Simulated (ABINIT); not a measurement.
# AlP (F-43m): G0W0 with ABINIT, start to end, part 3 of 3

Aim: the G0W0 gap of AlP (F-43m) on LDA, step by step.

ABINIT 10.8.3; LDA and many-body steps on it, plane waves. Known limits of the many-body steps: not at the basis limit; coarse k mesh.

So far. Step 4 (Empty states on the mesh, 4×4×4 mesh, 209 bands): On this mesh the gap is 1.463 eV. Step 5 (Screening, 4×4×4 mesh, 201 bands, screening to 244.9 eV): Local fields lower ε∞ by 12 %. On a Γ-centred mesh this coarse the value itself is usually too large, while a short band sum pulls it down.

### Step 6. Self-energy, 4×4×4 mesh, 201 bands, screening to 244.9 eV

The self-energy is evaluated for the states that the input lists, and the levels follow from it, in one-shot runs by the linearised quasiparticle equation.

This step: G0W0 on LDA, plane waves, norm-conserving pseudopotentials.

run.abi

```
acell 3*1.0 Angstrom
rprim 
  -0.000000000000 2.736483713000 2.736483713000
  2.736483713000 -0.000000000000 2.736483713000
  2.736483713000 2.736483713000 -0.000000000000
ntypat 2
znucl 13 15
natom 2
typat 1 2
xred 
  0.000000000000 0.000000000000 0.000000000000
  0.750000000000 0.750000000000 0.750000000000
pp_dirpath "pseudos"
pseudos "Al.upf, P.upf"
ecut 18
ngkpt 4 4 4
nshiftk 1
shiftk 0 0 0
kptopt 1
chksymbreak 0
istwfk *1
occopt 1
irdwfk 1
optdriver 4
nband 201
gwcalctyp 0
ecutsigx 18
symsigma 1
nkptgw 3
kptgw 
  0.0000000000 0.0000000000 0.0000000000
  0.5000000000 0.5000000000 0.0000000000
  0.5000000000 0.0000000000 0.0000000000
bdgw 
  2 8
  3 6
  3 7
ecuteps 9
irdscr 1
ppmodel 1
indata_prefix "in"
outdata_prefix "out"
tmpdata_prefix "tmp"
```

Started as:

```
OMP_NUM_THREADS=1 mpirun -n 4 abinit run.abi > log
```

Numbers of over 12 decimals in the logs are rounded to 6 here.

Log:

```text
.Version 10.8.3 of ABINIT. v10.8.2 released Aug 2026.

 Symmetries : space group F-4 3 m (#216); Bravais cF (face-center cubic)
[... echo of the input left out ...]
== DATASET  1 ==================================================================
-   mpi_nproc: 4, omp_nthreads: 1 (-1 if OMP is not activated)

--- !DatasetInfo
iteration_state: {dtset: 1, }
dimensions: {natom: 2, nkpt: 8, mband: 201, nsppol: 1, nspinor: 1, nspden: 1, mpw: 1036, }
cutoff_energies: {ecut:  18.0, pawecutdg:  -1.0, }
electrons: {nelect:   8.00000000E+00, charge:   0.00000000E+00, occopt:   1.00000000E+00, tsmear:   1.00000000E-02, }

 SIGMA: Calculation of the GW corrections

 Based on a program developped by R.W. Godby, V. Olevano, G. Onida, and L. Reining.
 Incorporated in ABINIT by V. Olevano, G.-M. Rignanese, and M. Torrent.
.Using double precision arithmetic ; gwpc =  8

[... cell and pseudopotentials left out ...]
--------------------------------------------------------------------------------

 ==== K-mesh for the wavefunctions ====
 Number of points in the irreducible wedge :     8
[... list of points left out ...]
 Together with 24 symmetry operations and time-reversal symmetry
 yields    64 points in the full Brillouin Zone.

 ==== Q-mesh for screening function ====
 Number of points in the irreducible wedge :     8
[... list of points left out ...]
 Together with 24 symmetry operations and time-reversal symmetry
 yields    64 points in the full Brillouin Zone.

 vcoul_init : cutoff-mode = AUXILIARY_FUNCTION
 q-points for optical limit:   1
     1)      0.000010    0.000020    0.000030
 setmesh: FFT mesh size selected  =    27x   27x   27
          total number of points  =        19683

 Number of electrons calculated from density =    8.0000; Expected =    8.0000
 average of density, n =  0.028926
 r_s =    2.0209
 omega_plasma =   16.4058 [eV]

 === KS Band Gaps ===
  >>>> For spin  1
   Minimum direct gap =   3.0274 [eV], located at k-point      :   0.0000  0.0000  0.0000
   Fundamental gap    =   1.4634 [eV], Top of valence bands at :   0.0000  0.0000  0.0000
                                       Bottom of conduction at :   0.5000  0.5000  0.0000
 SIGMA fundamental parameters:
 PLASMON POLE MODEL  1
 number of plane-waves for SigmaX                  965
 number of plane-waves for SigmaC and W            339
 number of plane-waves for wavefunctions           965
 number of bands                                   201
 number of independent spin polarizations            1
 number of spinorial components                      1
 number of k-points in IBZ                           8
 number of q-points in IBZ                           8
 number of symmetry operations                      24
 number of k-points in BZ                           64
 number of q-points in BZ                           64
 number of frequencies for dSigma/dE                 9
 frequency step for dSigma/dE [eV]                0.25
 number of omega for Sigma on real axis              0
 max omega for Sigma on real axis  [eV]           0.00
 zcut for avoiding poles [eV]                     0.10

 EPSILON^-1 parameters (SCR file):
 dimension of the eps^-1 matrix on file            339
 dimension of the eps^-1 matrix used               339
 number of plane-waves for wavefunctions           965
 number of bands                                   201
 number of q-points in IBZ                           8
 number of frequencies                               2
 number of real frequencies                          1
 number of imag frequencies                          1

 matrix elements of self-energy operator (all in [eV])

 Perturbative Calculation

--- !SelfEnergy_ee
iteration_state: {dtset: 1, }
kpoint     : [   0.000,    0.000,    0.000, ]
spin       : 1
KS_gap     :    3.027
QP_gap     :    3.996
Delta_QP_KS:    0.969
data: !SigmaeeData |
     Band     E0 <VxcDFT>   SigX SigC(E0)      Z dSigC/dE  Sig(E)    E-E0       E
        2   4.028 -11.793 -14.116   1.241   0.763  -0.311 -12.619  -0.826   3.202
        3   4.028 -11.793 -14.116   1.241   0.763  -0.311 -12.619  -0.826   3.202
        4   4.028 -11.793 -14.116   1.241   0.763  -0.311 -12.619  -0.826   3.202
        5   7.055 -10.156  -5.568  -4.404   0.776  -0.288 -10.013   0.143   7.198
        6   8.493  -9.557  -4.888  -4.408   0.775  -0.291  -9.355   0.202   8.695
        7   8.493  -9.557  -4.888  -4.408   0.775  -0.291  -9.355   0.202   8.695
        8   8.493  -9.557  -4.888  -4.408   0.775  -0.291  -9.355   0.202   8.695

--- !SelfEnergy_ee
iteration_state: {dtset: 1, }
kpoint     : [   0.500,    0.500,    0.000, ]
spin       : 1
KS_gap     :    3.568
QP_gap     :    4.592
Delta_QP_KS:    1.023
data: !SigmaeeData |
     Band     E0 <VxcDFT>   SigX SigC(E0)      Z dSigC/dE  Sig(E)    E-E0       E
        3   1.923 -10.903 -13.992   1.936   0.755  -0.325 -11.773  -0.870   1.053
        4   1.923 -10.903 -13.992   1.936   0.755  -0.325 -11.773  -0.870   1.053
        5   5.491  -8.435  -4.473  -3.769   0.793  -0.262  -8.282   0.154   5.644
        6   6.366  -9.092  -4.934  -3.869   0.788  -0.268  -8.864   0.228   6.594

--- !SelfEnergy_ee
iteration_state: {dtset: 1, }
kpoint     : [   0.500,    0.000,    0.000, ]
spin       : 1
KS_gap     :    3.394
QP_gap     :    4.426
Delta_QP_KS:    1.032
data: !SigmaeeData |
     Band     E0 <VxcDFT>   SigX SigC(E0)      Z dSigC/dE  Sig(E)    E-E0       E
        3   3.263 -11.490 -14.100   1.492   0.760  -0.316 -12.339  -0.849   2.413
        4   3.263 -11.490 -14.100   1.492   0.760  -0.316 -12.339  -0.849   2.413
        5   6.657  -9.647  -5.329  -4.085   0.782  -0.279  -9.465   0.183   6.839
        6   8.763  -9.277  -4.490  -4.463   0.777  -0.286  -9.025   0.252   9.015
        7   8.763  -9.277  -4.490  -4.463   0.777  -0.286  -9.025   0.252   9.015

== END DATASET(S) ==============================================================
================================================================================

 -outvars: echo values of variables after computation  --------
           etotal      0.0000000000E+00
            nband         201
             nkpt           8
          spgroup         216
 [... the other variables as echoed above ...]

 Calculation completed.
```

The job ended after 40 s (4 MPI ranks of Arm Neoverse V2, shared host; peak memory 0.86 GiB; 2.7 min of CPU time).

Numbers from this step:

| Property | Result |
| --- | --- |
| G0W0 gap on the points computed | 2.442 eV |
| starting gap on the mesh | 1.463 eV |
| k of the valence top | 0, 0, 0 |
| k of the conduction bottom | 0.5, 0.5, 0 |
| Z at the valence top | 0.763 |
| Z at the conduction bottom | 0.793 |
| least direct G0W0 gap on the computed points | 3.996 eV |

The gap on the mesh goes from 1.46 eV to 2.44 eV, a correction of +0.98 eV.

Limits: finite bands, cutoff and mesh; coarse k mesh. v1 is the top filled band, c1 the lowest empty one. Levels before and after the correction, in eV, zero at the valence-band top of each column:

|  | conduction bottom | valence top |
| --- | --- | --- |
| Kohn-Sham | 1.46 | 0.00 |
| G0W0 | 2.44 | 0.00 |

|  | level | energy (eV) |
| --- | --- | --- |
| Kohn-Sham | Γ v3-v1 | 0.000 |
| Kohn-Sham | Γ c1 | 3.027 |
| Kohn-Sham | Γ c2-c4 | 4.465 |
| Kohn-Sham | (0.5 0.5 0) v2-v1 | -2.105 |
| Kohn-Sham | (0.5 0.5 0) c1 | 1.463 |
| Kohn-Sham | (0.5 0.5 0) c2 | 2.339 |
| G0W0 | Γ v3-v1 | 0.000 |
| G0W0 | Γ c1 | 3.996 |
| G0W0 | Γ c2-c4 | 5.493 |
| G0W0 | (0.5 0.5 0) v2-v1 | -2.149 |
| G0W0 | (0.5 0.5 0) c1 | 2.442 |
| G0W0 | (0.5 0.5 0) c2 | 3.392 |

### Step 7. Where the time went

Times are wall times on 4 MPI ranks of Arm Neoverse V2, shared host, good to a factor of about two.

| step | time | share | memory (GiB) |
| --- | --- | --- | --- |
| ground state | 2.6 s | 4 % | 0.07 |
| bands along the symmetry lines | 3.6 s | 5 % | 0.24 |
| empty states on the mesh | 4.1 s | 6 % | 0.33 |
| screening | 17 s | 26 % | 0.69 |
| self-energy | 40 s | 59 % | 0.86 |

### Step 8. What came out

| Property | Result |
| --- | --- |
| LDA gap | 1.46 eV, indirect |
| G0W0 gap on the mesh | 2.44 eV |
| GW settings | 4×4×4 mesh, 201 bands, screening to 244.9 eV, Godby-Needs plasmon pole |
| known limits | not at the basis limit; coarse k mesh |

What this shows: G0W0 moves the gap on the mesh from 1.46 eV to 2.44 eV (+0.98 eV), with Z of 0.76 and 0.79 at the edges. Local fields lower the RPA ε∞ on this mesh from 13.13 to 11.57; a Γ-centred mesh this coarse tends to raise both, most where the direct gap is narrow, while a short band sum lowers them. Only 3 of the mesh's irreducible points were corrected, so a valley elsewhere could overtake. The dearest step here is «self-energy». Bands and cutoff are finite, so the gap is not at the basis limit. The miss can reach some tenths of an eV and take either sign; the mesh is an error of its own. In the G0W0 run levels were corrected at 3 k points alone, so a gap called «on the mesh» is the least over those, and an edge elsewhere would be missed. The 4×4×4 mesh is coarse for this cell, which bears on the long-range parts of exchange and screening.

[Paths, hosts, dates, memory and timing lines, banners, echoed tables and standing remarks are left out of the program output.]

[Logs are printed without paths, hosts, clocks, repeated set-up lines and the standing remarks that a program may print on its own settings, such as how far it seeks lower states.]

[Runs of the session that timed out or met a known fault of the program may be left out.]

[Hosts, paths, dates, database ids (printed as entryN), source tags and the programs' standing remarks are cut or masked in the printed files.]

[G0W0 gaps are taken among the corrected bands and points alone; a level outside them can change the order at an edge.]

[Where the unnamed code stands beside ABINIT at settings called matched, ABINIT's density can come from a denser mesh and the files from another edition; pairs whose starting gaps differed by over 0.03 eV were left out, so agreement reads better than it is.]
